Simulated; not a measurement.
**FePt (Tetraferroplatinum): which magnetic order is lowest**

Wanted: the moments of FePt (Tetraferroplatinum) and the energy of each order that was tried.

Method: PBEsol; plane-wave spin-polarised DFT, collinear, PAW, self-consistent single point; PAW set soft_1.

**1. The starting structure**

It takes space group P4/mmm (No. 123, tetragonal). The conventional cell has a = 2.724 Å, b = 2.724 Å, c = 3.720 Å, α = 90.00°, β = 90.00°, γ = 90.00°. Fe has 8 Pt at 2.68 Å and 4 Fe at 2.72 Å nearest. Pt has 8 Fe at 2.68 Å and 4 Pt at 2.72 Å nearest. Farther neighbours are not listed.

**2. Order 1, typed as ferro +**

A self-consistent run from these starting moments shows which magnetic state they lead to.

All moments start parallel, the simplest order.

Input file input.yaml:

```yaml
crystal:
  lattice:
    - [2.7235, 0.0, 0.0]
    - [0.0, 2.7235, 0.0]
    - [0.0, 0.0, 3.72]
  atoms:
    - { symbol: Fe, position: [0.0, 0.0, 0.0], spin: 2.8 }
    - { symbol: Pt, position: [0.5, 0.5, 0.5] }
magnetization:
  spin_polarized: true
kpoints:
  mp_grid: { grid: [14, 14, 10] }
hamiltonian:
  xc: pbesol
  pseudopotentials: { kind: paw, paw: { folder: soft_1 }, xc_functional: pbe }
scf:
  occupations: { method: fermi_dirac, width: 0.1 }
  lower_state_search: "off"
checkpoint:
  write: ground.run
  compress: false
  write_wavefunctions: false
  write_every: 100000
```

On the command line:

```bash
> dft run input.yaml --threads 4 --pin off --max-ram 8192MiB --backend cpu --events-out ev --progress --plain --runs-dir out
```

Numbers of over 12 decimals in the logs are rounded to 6 here.

What it wrote:

```text
Engine: dft, aarch64-unknown-linux-gnu
Pseudopotentials: kind: paw
Pseudopotential: Fe, paw, valence charge 16, recommended cutoff 420 eV (normal), soft_1/Fe.paw
Pseudopotential: Pt, paw, valence charge 18, recommended cutoff 420 eV (normal), soft_1/Pt.paw
Functional definition: PBEsol
  exchange = pbesol_x
  correlation = pbesol_c
Crystal: 2 atoms, lattice volume = 27.593 Å³
Basis set: ecut = 420 eV, 545 PW (Γ)
Bands: 23, of which v1, the nominal top of the filled ones, is band 17 counted from 1 (16 counted from 0)
Symmetry: 16 space group operations
Space group: P4/mmm (ITA 123), of the structure as read, at distance tolerance 3.0e-5 Å
Magnetic group: BNS 123.339 (UNI 999), of the structure as read, at distance tolerance 3.0e-5 Å
k-points: 216 of 1960
Non-local potential: Fe, projectors of the file, l = 0: 3, l = 1: 2, l = 2: 3, l = 3: 1
Non-local potential: Pt, projectors of the file, l = 0: 3, l = 1: 2, l = 2: 2, l = 3: 1
PAW form: soft (Blöchl's): semilocal exchange-correlation on the pseudo side does not see the compensation charge
PAW frozen core: Fe, regenerated for the run's functional, and the local potential with it (the file was generated under x = pbe(κ = 0.804, μ = 0.219515), c = pbe(β = 0.066725))
PAW frozen core: Pt, regenerated for the run's functional, and the local potential with it (the file was generated under x = pbe(κ = 0.804, μ = 0.219515), c = pbe(β = 0.066725))
PAW one-centre angular grid: Fe, 590 points (default); XC on 64 Gauss nodes
PAW one-centre angular grid: Pt, 590 points (default); XC on 64 Gauss nodes
Initial density: superposition of atomic densities (chi_scale 0.1, normalization cell)
Starting moments: Σ|m| = 2.8 μB on 1 of 2 sites
Initial wavefunctions: pseudopotential atomic-orbital guess
Functional: x = pbesol(κ = 0.804, μ = 0.123457), c = pbesol(β = 0.046)
SCF iter   1: F=—  HF=-16836.961834 eV  |F-HF|=—  |Δ(HF+E_count)|=         —  Δρ=2.04e-1 (↑9.11e-2 ↓2.04e-1)  dr2=3.28e1  dr2_m=1.71e0  M=1.613 μB ∫|m|=1.686 μB  β_m=0.30  ethr=3.10e-3  ⟨swp⟩=4.2  Hψ=36359  notcnv=0
preconditioner: auto → none  [metal: Δε(μ)=0.001 eV  Ē_g=9.365 eV  σ=0.100 eV  W_gap=0.00  n_scr=6 (ndim 8)  ℏωp=30.0 eV  f_vac=0.000  D(μ)=3.02/eV (n_scr^D=36)  sad-step TF]
SCF iter   2: F=—  HF=-16835.484027 eV  |F-HF|=—  |Δ(HF+E_count)|=    1.48e0  Δρ=1.08e-1 (↑7.49e-2 ↓1.08e-1)  dr2=6.62e0  dr2_m=1.70e-1  M=2.926 μB ∫|m|=2.956 μB  β_m=1.00  ethr=3.10e-3  ⟨swp⟩=3.0  Hψ=24053  notcnv=0  defer=55
SCF iter   3: F=—  HF=-16834.488268 eV  |F-HF|=—  |Δ(HF+E_count)|=   9.96e-1  Δρ=3.33e-2 (↑1.59e-2 ↓3.33e-2)  dr2=1.51e-1  dr2_m=1.04e-1  M=3.112 μB ∫|m|=3.196 μB  β_m=1.00  ethr=3.10e-3  ⟨swp⟩=2.8  Hψ=23019  notcnv=0  defer=51
SCF iter   4: F=—  HF=-16834.492868 eV  |F-HF|=—  |Δ(HF+E_count)|=   4.60e-3  Δρ=1.16e-2 (↑8.23e-3 ↓1.16e-2)  dr2=3.35e-2  dr2_m=7.48e-3  M=3.164 μB ∫|m|=3.272 μB  β_m=1.00  ethr=4.44e-4  ⟨swp⟩=2.4  Hψ=17821  notcnv=0  defer=59
SCF iter   5: F=—  HF=-16834.555590 eV  |F-HF|=—  |Δ(HF+E_count)|=   6.27e-2  Δρ=5.44e-3 (↑1.65e-3 ↓5.44e-3)  dr2=9.07e-3  dr2_m=2.37e-3  M=3.198 μB ∫|m|=3.317 μB  β_m=0.30  ethr=9.85e-5  ⟨swp⟩=2.8  Hψ=17061  notcnv=0  defer=59
Mixer restart at iter 5: flushing history
spin-set hold released at iteration 5 (site moments contracting): the magnetisation degrees of freedom join the quasi-Newton model from the next iteration; the mixer history was flushed
SCF iter   6: F=—  HF=-16834.599609 eV  |F-HF|=—  |Δ(HF+E_count)|=   4.40e-2  Δρ=5.33e-3 (↑5.33e-3 ↓2.72e-3)  dr2=1.39e-2  dr2_m=1.52e-3  M=3.194 μB ∫|m|=3.318 μB  β_m=0.51  ethr=2.67e-5  ⟨swp⟩=2.0  Hψ=13024  notcnv=0  defer=59
SCF iter   7: F=—  HF=-16834.658729 eV  |F-HF|=—  |Δ(HF+E_count)|=   5.91e-2  Δρ=2.18e-2 (↑7.01e-3 ↓2.18e-2)  dr2=2.69e-1  dr2_m=1.99e-2  M=3.301 μB ∫|m|=3.426 μB  β_m=0.24  ethr=2.67e-5  ⟨swp⟩=2.0  Hψ=18789  notcnv=0  defer=59  recentre
SCF iter   8: F=—  HF=-16834.636394 eV  |F-HF|=—  |Δ(HF+E_count)|=   2.23e-2  Δρ=3.81e-3 (↑3.28e-3 ↓3.81e-3)  dr2=2.47e-4  dr2_m=3.11e-3  M=3.246 μB ∫|m|=3.377 μB  β_m=0.51  ethr=2.67e-5  ⟨swp⟩=2.4  Hψ=21683  notcnv=0  defer=62
SCF iter   9: F=—  HF=-16834.645650 eV  |F-HF|=—  |Δ(HF+E_count)|=   9.26e-3  Δρ=1.87e-3 (↑1.87e-3 ↓1.04e-3)  dr2=7.75e-4  dr2_m=4.04e-4  M=3.287 μB ∫|m|=3.429 μB  β_m=0.47  ethr=7.27e-7  ⟨swp⟩=2.1  Hψ=17805  notcnv=0  defer=61
SCF iter  10: F=—  HF=-16834.645590 eV  |F-HF|=—  |Δ(HF+E_count)|=   6.06e-5  Δρ=3.54e-4 (↑1.51e-4 ↓3.54e-4)  dr2=5.22e-5  dr2_m=8.28e-6  M=3.286 μB ∫|m|=3.429 μB  β_m=0.51  ethr=7.27e-7  ⟨swp⟩=2.0  Hψ=16281  notcnv=0  defer=61
SCF iter  11: F=—  HF=-16834.645589 eV  |F-HF|=—  |Δ(HF+E_count)|=   4.75e-7  Δρ=6.48e-5 (↑3.69e-5 ↓6.48e-5)  dr2=3.20e-7  dr2_m=5.10e-7  M=3.286 μB ∫|m|=3.428 μB  β_m=0.70  ethr=1.54e-7  ⟨swp⟩=1.5  Hψ=10671  notcnv=0  defer=61
iter 12 did not close the SCF: its close was put off for a magnetic moment that had not settled (scf_convergence_deferred on its scf_iter line)
SCF iter  12: F=-16834.645590 eV  HF=-16834.645590 eV  |F-HF|=4.15e-10  |Δ(HF+E_count)|=   5.56e-7  Δρ=1.88e-5 (↑8.51e-6 ↓1.88e-5)  dr2=5.20e-8  dr2_m=3.60e-8  M=3.286 μB ∫|m|=3.428 μB  β_m=0.73  ethr=2.94e-10  ⟨swp⟩=2.7  Hψ=22417  notcnv=0
SCF iter  13: F=-16834.645590 eV  HF=-16834.645590 eV  |F-HF|=4.40e-9  |Δ(HF+E_count)|=   3.19e-8  Δρ=4.56e-6 (↑1.41e-6 ↓4.56e-6)  dr2=6.11e-9  dr2_m=1.47e-9  M=3.286 μB ∫|m|=3.428 μB  ethr=1.53e-10  ⟨swp⟩=1.0  Hψ=26277  notcnv=0
SCF 1 converged in 13 iterations: F = -16834.645590 eV  dr2 = 6.11e-9
  greatest PAW one-centre occupation: 1.001 electrons in one spin orbital (limit 2), on the Fe atom at site 0 (counted from 0), in its partial waves of l = 1
SCF converged after 13 iterations
Magnetization: 3.2856 μB (18.6428 up, 15.3572 down)
Absolute magnetization: 3.4294 μB (∫|ρ↑−ρ↓|, with the PAW one-centre terms)
Spin contamination: 0.0842 ħ² per cell (⟨S²⟩ above its minimum at these occupations)
Per-site moments (μB) at R_I (Å): [(2.949028, 1.104416), (0.384148, 1.104416)]
Free energy (F): -16834.645590 eV
Harris-Foulkes:  -16834.645590 eV  (|F-HF|=4.40e-9)
Internal energy: -16834.598097 eV  (E = F + TS)
E sigma→0 (E₀):  -16834.621843 eV
Entropy (-TS):   -0.047493 eV (-23.746 meV/atom)
Fermi energy:    20.349947 eV
--- Per-component energies (eV) ---
  E_band       = -373.724644
  E_kinetic    = 923.366580
  E_local      = -3661.263869  (includes V_loc(G=0)·N_el)
  E_nonlocal   = 500.122634
  E_hartree    = 1460.275009
  E_xc         = -340.147672
  E_vxc        = -411.629638  (∫ρ·V_xc dr)
  E_paw        = -10697.242713  (= ΣΔE_a)
  E_vpaw       = -644.867868  (= ΣTr[D̂ρ^β])
  E_aug_tail   = 0.000140  (compensation charges beyond the density's cutoff)
  E_ewald      = -5020.174440
  E_core_change = 0.466233  (= ΣΔE_core)
  E_smearing   = -0.047493  (= −TS)
  E_closure    = 0.000000  (closes the sum)
  Σ components = -16834.645590   (vs F -16834.645590, Δ=0.00e0)
```

Run time: 5.5 s. Hardware: 4 threads of Arm Neoverse V1, shared host; peak memory 0.45 GiB.

Site moment by atom:

```
atom  site moment (μB)
 Fe1              2.95
 Pt2              0.38
```

The run ends ferromagnetic, with moments up to 2.95 μB.

**3. Start 2: antiferro q=(1/2,1/2,0) +−**

Wavevectors q are in fractions of the reciprocal vectors of the first cell as typed.

Opposed moments come next; the k mesh has the same density, so that energies compare.

The cell is doubled to 4 atoms to hold this order.

input.yaml, the sections that differ from step 2:

```yaml
crystal:
  lattice:
    - [5.447, 0.0, 0.0]
    - [2.7235, 2.7235, 0.0]
    - [0.0, 0.0, 3.72]
  atoms:
    - { symbol: Fe, position: [0.0, 0.0, 0.0], spin: 2.8 }
    - { symbol: Fe, position: [0.5, 0.0, 0.0], spin: -2.8 }
    - { symbol: Pt, position: [0.0, 0.5, 0.5] }
    - { symbol: Pt, position: [0.5, 0.5, 0.5] }
kpoints:
  mp_grid: { grid: [7, 14, 10] }
# magnetization, hamiltonian, scf, checkpoint: as in step 2
```

What it wrote:

```text
[...]
Crystal: 4 atoms, lattice volume = 55.186 Å³
Basis set: ecut = 420 eV, 1077 PW (Γ)
Bands: 45, of which v1, the nominal top of the filled ones, is band 34 counted from 1 (33 counted from 0)
[... 1 set-up line left out ...]
[...]
k-points: 120 of 980
[...]
Starting moments: Σ|m| = 5.6 μB on 2 of 4 sites
Starting magnetic order: antiferromagnet; a translation exchanges its spin sublattices: spin-degenerate at every k-point
[...]
SCF iter   1: F=—  HF=-33673.611365 eV  |F-HF|=—  |Δ(HF+E_count)|=         —  Δρ=1.71e-1 (↑1.71e-1 ↓1.71e-1)  dr2=7.12e1  dr2_m=4.79e0  M=0.000 μB ∫|m|=2.831 μB  β_m=0.30  ethr=3.10e-3  ⟨swp⟩=5.2  Hψ=17490  notcnv=0  defer=92
[...]
spin=Collinear: Kerker preconditioning applied to the charge; magnetization (m = ρ↑ − ρ↓) channel mixes plain (no charge-response kernel on spin).
SCF iter   2: F=—  HF=-33671.177548 eV  |F-HF|=—  |Δ(HF+E_count)|=    2.43e0  Δρ=1.04e-1 (↑1.04e-1 ↓1.04e-1)  dr2=1.88e1  dr2_m=1.13e-1  M=0.000 μB ∫|m|=5.077 μB  β_m=1.00  ethr=3.10e-3  ⟨swp⟩=3.0  Hψ=12064  notcnv=0  defer=217
[...]
SCF iter  17: F=-33668.785711 eV  HF=-33668.785711 eV  |F-HF|=1.63e-8  |Δ(HF+E_count)|=   1.65e-7  Δρ=1.22e-5 (↑1.22e-5 ↓1.22e-5)  dr2=8.33e-8  dr2_m=3.00e-8  M=0.000 μB ∫|m|=5.646 μB  ethr=1.47e-10  ⟨swp⟩=2.0  Hψ=15198  notcnv=0
SCF 1 converged in 17 iterations: F = -33668.785711 eV  dr2 = 8.33e-8
[...]
SCF converged after 17 iterations
Magnetization: 0.0000 μB (34.0000 up, 34.0000 down)
Absolute magnetization: 5.6551 μB (∫|ρ↑−ρ↓|, with the PAW one-centre terms)
[...]
Per-site moments (μB) at R_I (Å): [(2.714888, 1.104416), (-2.714888, 1.104416), (-4.593651843559979e-16, 1.104416), (4.593651843559979e-16, 1.104416)]
Free energy (F): -33668.785711 eV
[...]
Internal energy: -33668.540689 eV  (E = F + TS)
E sigma→0 (E₀):  -33668.663200 eV
Entropy (-TS):   -0.245022 eV (-61.256 meV/atom)
Fermi energy:    20.662667 eV
[...]
```

Wall time 8.3 s (4 threads); peak memory 0.6 GiB; 32 s of CPU time.

Site moment by atom:

| atom | site moment (μB) |
| --- | --- |
| Fe1 | 2.71 |
| Fe2 | -2.71 |
| Pt3 | 0.00 |
| Pt4 | 0.00 |

The run ends antiferromagnetic, with moments up to 2.71 μB, 126 meV an atom above the first run in free energy.

**4. Order 3, typed as antiferro q=(0,1/2,1/2) +−**

A self-consistent run from these starting moments shows which magnetic state they lead to.

The cell is doubled to 4 atoms to hold this order.

This run holds the same structure in another cell (a 5.447 → 2.724 Å, b 3.852 → 5.447 Å, c 3.720 → 4.610 Å, α 90.0 → 53.8°, γ 45.0 → 90.0°).

input.yaml, the sections that differ from step 3:

```yaml
crystal:
  lattice:
    - [2.7235, 0.0, 0.0]
    - [0.0, 5.447, 0.0]
    - [0.0, 2.7235, 3.72]
  atoms:
    - { symbol: Fe, position: [0.0, 0.0, 0.0], spin: 2.8 }
    - { symbol: Fe, position: [0.0, 0.5, 0.0], spin: -2.8 }
    - { symbol: Pt, position: [0.5, 0.0, 0.5] }
    - { symbol: Pt, position: [0.5, 0.5, 0.5] }
kpoints:
  mp_grid: { grid: [14, 10, 10] }
# magnetization, hamiltonian, scf, checkpoint: as in step 3
```

What it wrote:

```text
[...]
Crystal: 4 atoms, lattice volume = 55.186 Å³
Basis set: ecut = 420 eV, 1081 PW (Γ)
Bands: 45, of which v1, the nominal top of the filled ones, is band 34 counted from 1 (33 counted from 0)
Symmetry: 8 space group operations
[...]
k-points: 248 of 1400
[...]
Starting moments: Σ|m| = 5.6 μB on 2 of 4 sites
[...]
Absolute magnetization: 6.0935 μB (∫|ρ↑−ρ↓|, with the PAW one-centre terms)
[...]
Per-site moments (μB) at R_I (Å): [(2.901584, 1.104416), (-2.901584, 1.104416), (-2.9235183500708805e-17, 1.104416), (2.9235183500708805e-17, 1.104416)]
Free energy (F): -33668.927025 eV
[...]
Internal energy: -33668.766033 eV  (E = F + TS)
E sigma→0 (E₀):  -33668.846529 eV
Entropy (-TS):   -0.160992 eV (-40.248 meV/atom)
Fermi energy:    20.465199 eV
[...]
[key lines of the parts left out:]
SCF converged after 19 iterations
Magnetization: 0.0000 μB (34.0000 up, 34.0000 down)
```

It took 15 s on 4 threads; peak memory 0.88 GiB.

Site moment by atom:

```csv
atom,site moment (μB)
Fe1,2.90
Fe2,-2.90
Pt3,0.00
Pt4,0.00
```

The run ends antiferromagnetic, with moments up to 2.90 μB, 91.0 meV an atom above the first run in free energy.

**5. Run 4 (antiferro q=(0,0,1/2) +−)**

The cell is doubled to 4 atoms to hold this order.

This run holds the same structure in another cell (b 5.447 → 2.724 Å, c 4.610 → 7.440 Å, α 53.8 → 90.0°).

input.yaml, the sections that differ from step 4:

```yaml
crystal:
  lattice:
    - [2.7235, 0.0, 0.0]
    - [0.0, 2.7235, 0.0]
    - [0.0, 0.0, 7.44]
  atoms:
    - { symbol: Fe, position: [0.0, 0.0, 0.0], spin: 2.8 }
    - { symbol: Fe, position: [0.0, 0.0, 0.5], spin: -2.8 }
    - { symbol: Pt, position: [0.5, 0.5, 0.25] }
    - { symbol: Pt, position: [0.5, 0.5, 0.75] }
kpoints:
  mp_grid: { grid: [14, 14, 5] }
# magnetization, hamiltonian, scf, checkpoint: as in step 4
```

What it wrote:

```text
[...]
Crystal: 4 atoms, lattice volume = 55.186 Å³
Basis set: ecut = 420 eV, 1093 PW (Γ)
Bands: 45, of which v1, the nominal top of the filled ones, is band 34 counted from 1 (33 counted from 0)
[... 1 set-up line left out ...]
[...]
k-points: 108 of 980
[...]
Starting moments: Σ|m| = 5.6 μB on 2 of 4 sites
[...]
Absolute magnetization: 6.2450 μB (∫|ρ↑−ρ↓|, with the PAW one-centre terms)
[...]
Per-site moments (μB) at R_I (Å): [(2.934321, 1.104416), (-2.934321, 1.104416), (6.408313256985478e-16, 1.104416), (-6.2119380934226715e-16, 1.104416)]
Free energy (F): -33669.307734 eV
[...]
Internal energy: -33669.193107 eV  (E = F + TS)
E sigma→0 (E₀):  -33669.250421 eV
Entropy (-TS):   -0.114627 eV (-28.657 meV/atom)
Fermi energy:    20.420042 eV
[...]
[key lines of the parts left out:]
SCF converged after 18 iterations
Magnetization: 0.0000 μB (34.0000 up, 34.0000 down)
```

Wall time 6.4 s (4 threads); peak memory 0.57 GiB.

The run ends antiferromagnetic, with moments up to 2.93 μB, 4.14 meV an atom below the first run in free energy.

**6. Start 5: antiferro q=(1/2,1/2,1/2) +−**

The cell is doubled to 4 atoms to hold this order.

This run holds the same structure in another cell (a 2.724 → 5.447 Å, b 2.724 → 3.852 Å, c 7.440 → 4.610 Å, α 90.0 → 65.3°, β 90.0 → 53.8°, γ 90.0 → 45.0°).

input.yaml, the sections that differ from step 5:

```yaml
crystal:
  lattice:
    - [5.447, 0.0, 0.0]
    - [2.7235, 2.7235, 0.0]
    - [2.7235, 0.0, 3.72]
  atoms:
    - { symbol: Fe, position: [0.0, 0.0, 0.0], spin: 2.8 }
    - { symbol: Fe, position: [0.5, 0.0, 0.0], spin: -2.8 }
    - { symbol: Pt, position: [0.75, 0.5, 0.5] }
    - { symbol: Pt, position: [0.25, 0.5, 0.5] }
kpoints:
  mp_grid: { grid: [14, 14, 14] }
# magnetization, hamiltonian, scf, checkpoint: as in step 5
```

What it wrote:

```text
[...]
Crystal: 4 atoms, lattice volume = 55.186 Å³
Basis set: ecut = 420 eV, 1081 PW (Γ)
Bands: 45, of which v1, the nominal top of the filled ones, is band 34 counted from 1 (33 counted from 0)
[... 1 set-up line left out ...]
[...]
k-points: 244 of 2744
[...]
Starting moments: Σ|m| = 5.6 μB on 2 of 4 sites
[...]
Absolute magnetization: 6.1333 μB (∫|ρ↑−ρ↓|, with the PAW one-centre terms)
[...]
Per-site moments (μB) at R_I (Å): [(2.905456, 1.104416), (-2.905456, 1.104416), (3.378300784729607e-17, 1.104416), (-3.3783007847296073e-17, 1.104416)]
Free energy (F): -33669.211350 eV
[...]
Internal energy: -33669.071242 eV  (E = F + TS)
E sigma→0 (E₀):  -33669.141296 eV
Entropy (-TS):   -0.140108 eV (-35.027 meV/atom)
Fermi energy:    20.604389 eV
[...]
[key lines of the parts left out:]
SCF converged after 22 iterations
Magnetization: 0.0000 μB (34.0000 up, 34.0000 down)
```

Wall time 19 s (4 threads); peak memory 0.88 GiB; 74 s of CPU time.

The run ends antiferromagnetic, with moments up to 2.91 μB, 20.0 meV an atom above the first run in free energy.

**7. Energies of the orders**

Lowest of the starts tried; no proof of the ground state. Ranking, by row:

| typed order | final state | order kept | energy over the lowest (meV an atom) | energy (meV a magnetic atom) | largest moment (μB) | net moment (μB a cell) | atoms |
| --- | --- | --- | --- | --- | --- | --- | --- |
| antiferro q=(0,0,1/2) +- | antiferromagnetic | yes | 0 | 0 | 2.934 | 0 | 4 |
| ferro + | ferromagnetic | yes | 4.139 | 8.277 | 2.949 | 3.286 | 2 |
| antiferro q=(1/2,1/2,1/2) +- | antiferromagnetic | yes | 24.1 | 48.19 | 2.905 | 0 | 4 |
| antiferro q=(0,1/2,1/2) +- | antiferromagnetic | yes | 95.18 | 190.4 | 2.902 | 0 | 4 |
| antiferro q=(1/2,1/2,0) +- | antiferromagnetic | yes | 130.5 | 261 | 2.715 | 0 | 4 |

**8. Check by the couplings**

Couplings from a run on the lowest state (constrained moments), for some of the shells:

```csv
pair,distance (Å),mean J (meV),range within the shell (meV)
Fe–Fe,2.72,21.6,0
Fe–Fe,3.72,13.8,0
Fe–Fe,3.85,1.73,0
Fe–Fe,4.61,4.32,0
Fe–Fe,5.35,-7.96,0
Fe–Fe,5.45,-6.92,0
Fe–Fe,6.09,1.69,0
Fe–Fe,6.60,0.820,0
Fe–Fe,8.17,2.63,0
```

With E = −Σ J e·e over ordered pairs, summed pair by pair out to 11.16 Å, the orders cost (meV a magnetic atom):

```
                 typed order  self-consistent  from the couplings
    antiferro q=(0,0,1/2) +-              0.0                 0.0
                     ferro +              8.3                -3.4
antiferro q=(1/2,1/2,1/2) +-             48.2               171.7
  antiferro q=(0,1/2,1/2) +-            190.4               214.3
  antiferro q=(1/2,1/2,0) +-            261.0               298.6
```

**9. Results**

```
lowest state found                : antiferromagnetic (typed antiferro q=(0,0,1/2) +−)
largest site moment in that state : 2.93 μB
net moment a cell in that state   : 0 μB
next state                        : ferromagnetic, 8.28 meV a magnetic atom higher
```

In words: Of the runs that finished, the antiferromagnetic state from the start «antiferro q=(0,0,1/2) +−» lies lowest, with moments up to 2.93 μB, 8.3 meV a magnetic atom below the next, a ferromagnetic state. A coupling run on the lowest state with moments reads a negative rotation (-15 meV a cell at q = (0.00, 0.29, 0.00) of its cell, a point of a coarse mesh), so another order, collinear or not, may lie lower; for orders in the ranking the self-consistent energies outweigh this reading. The couplings rank the orders otherwise than the self-consistent runs; why was not tested. These are free energies at a smearing of 0.1 eV.

To bear in mind: The k meshes of the cells are not all equivalent, which blurs small differences. Only free energies at a smearing of 0.1 eV are compared; with states at the Fermi level the differences shift at zero width. Only the starts of this study were tried; further patterns, canted and longer-period orders are not in the ranking. The cell is a database entry; whether it is the phase that this substance takes at low temperature was not checked, so the results belong to this structure alone. The program's own search for lower states was off in the run that this rests on.

[Logs and program files are shortened in this print: banners, set-up blocks, solver, clock and traceback lines can be left out without a mark of their own.]

[Logs are printed without paths, hosts, clocks, repeated set-up lines and the standing remarks that a program may print on its own settings, such as how far it seeks lower states.]

[Hosts, paths, dates, database ids (printed as entryN), source tags and the programs' standing remarks are cut or masked in the printed files.]

[Where a cell is said to come from a database of computed structures, the database is the Materials Project.]
